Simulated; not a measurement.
## SrBi2O6 (P-31m): refractive index against wavelength

The refractive index of SrBi2O6 (P-31m) along x below the direct gap (1.69 eV on the mesh) is read from one computed spectrum, n = √(Re ε). x, y and z are the Cartesian axes of the input cell.

It takes space group P-31m (No. 162, trigonal). The conventional cell has a = 5.541 Å, b = 5.541 Å, c = 5.340 Å, α = 90.00°, β = 90.00°, γ = 120.00°. Around Bi on site d lie 6 O at 2.12 Å. Sr on site a is surrounded by 6 O at 2.54 Å. Around O on site k lie 2 Bi at 2.12 Å.

Method: PBE, independent particles, k-mesh 6×6×4 with interpolation inside its cells, Gaussian parameter 0.1 eV.

Launch of the response step: `dft run input.yaml --threads 4 --pin off --max-ram 8192MiB --backend cpu --events-out ev --progress --plain --runs-dir out`. The run took 88 s, on 4 threads of Intel(R) Xeon(R) Platinum 8488C (Sapphire Rapids), on a shared host.

```tsv
wavelength (nm)	photon energy E (eV)	n
3000	0.413	2.2692
2000	0.620	2.2784
1550	0.800	?
1310	0.946	2.3023
1064	1.165	2.3271
```

In the single-oscillator model n² − 1 = E₀E_d/(E₀² − E²), so 1/(n² − 1) = E₀/E_d − E²/(E₀E_d) is linear in E².

Working, on the rows shown:

| x = E² (eV²) | y = 1/(n² − 1) |
| --- | --- |
| 0.170801 | 0.241006 |
| 0.384302 | 0.2386 |
| 0.895757 | 0.232526 |
| 1.35784 | 0.22648 |

Means: x̄ = 0.70218, ȳ = 0.23465. Σ(x − x̄)(y − ȳ) = -0.0104, Σ(x − x̄)² = 0.8508. Slope = -0.0104 / 0.8508 = -0.01223; intercept = ȳ − slope · x̄ = 0.24324. Turned back into n, the line misses the rows shown by at most 0.00096.

Q: Predict the last column of the withheld row from the fit.

A: At x = 0.63984 the line gives y = 0.23542, that is 2.2908. The run gave 2.2899, so the interpolation is off by 0.00091, 1.6 % of the range in the table.

Refitted with all rows, the slope is -0.01224 and the intercept 0.24329. These give E₀ = √(intercept/−slope) = 4.46 eV and E_d = E₀/intercept = 18.3 eV; E₀ is 2.6 times the direct gap. The electronic limit at long wavelengths, without lattice vibrations, is n = √(1 + 1/intercept) = 2.261. Excitons are left out and so are local fields. Spin-orbit coupling is left out.

[Logs are printed without paths, hosts, clocks, repeated set-up lines and the standing remarks that a program may print on its own settings, such as how far it seeks lower states.]
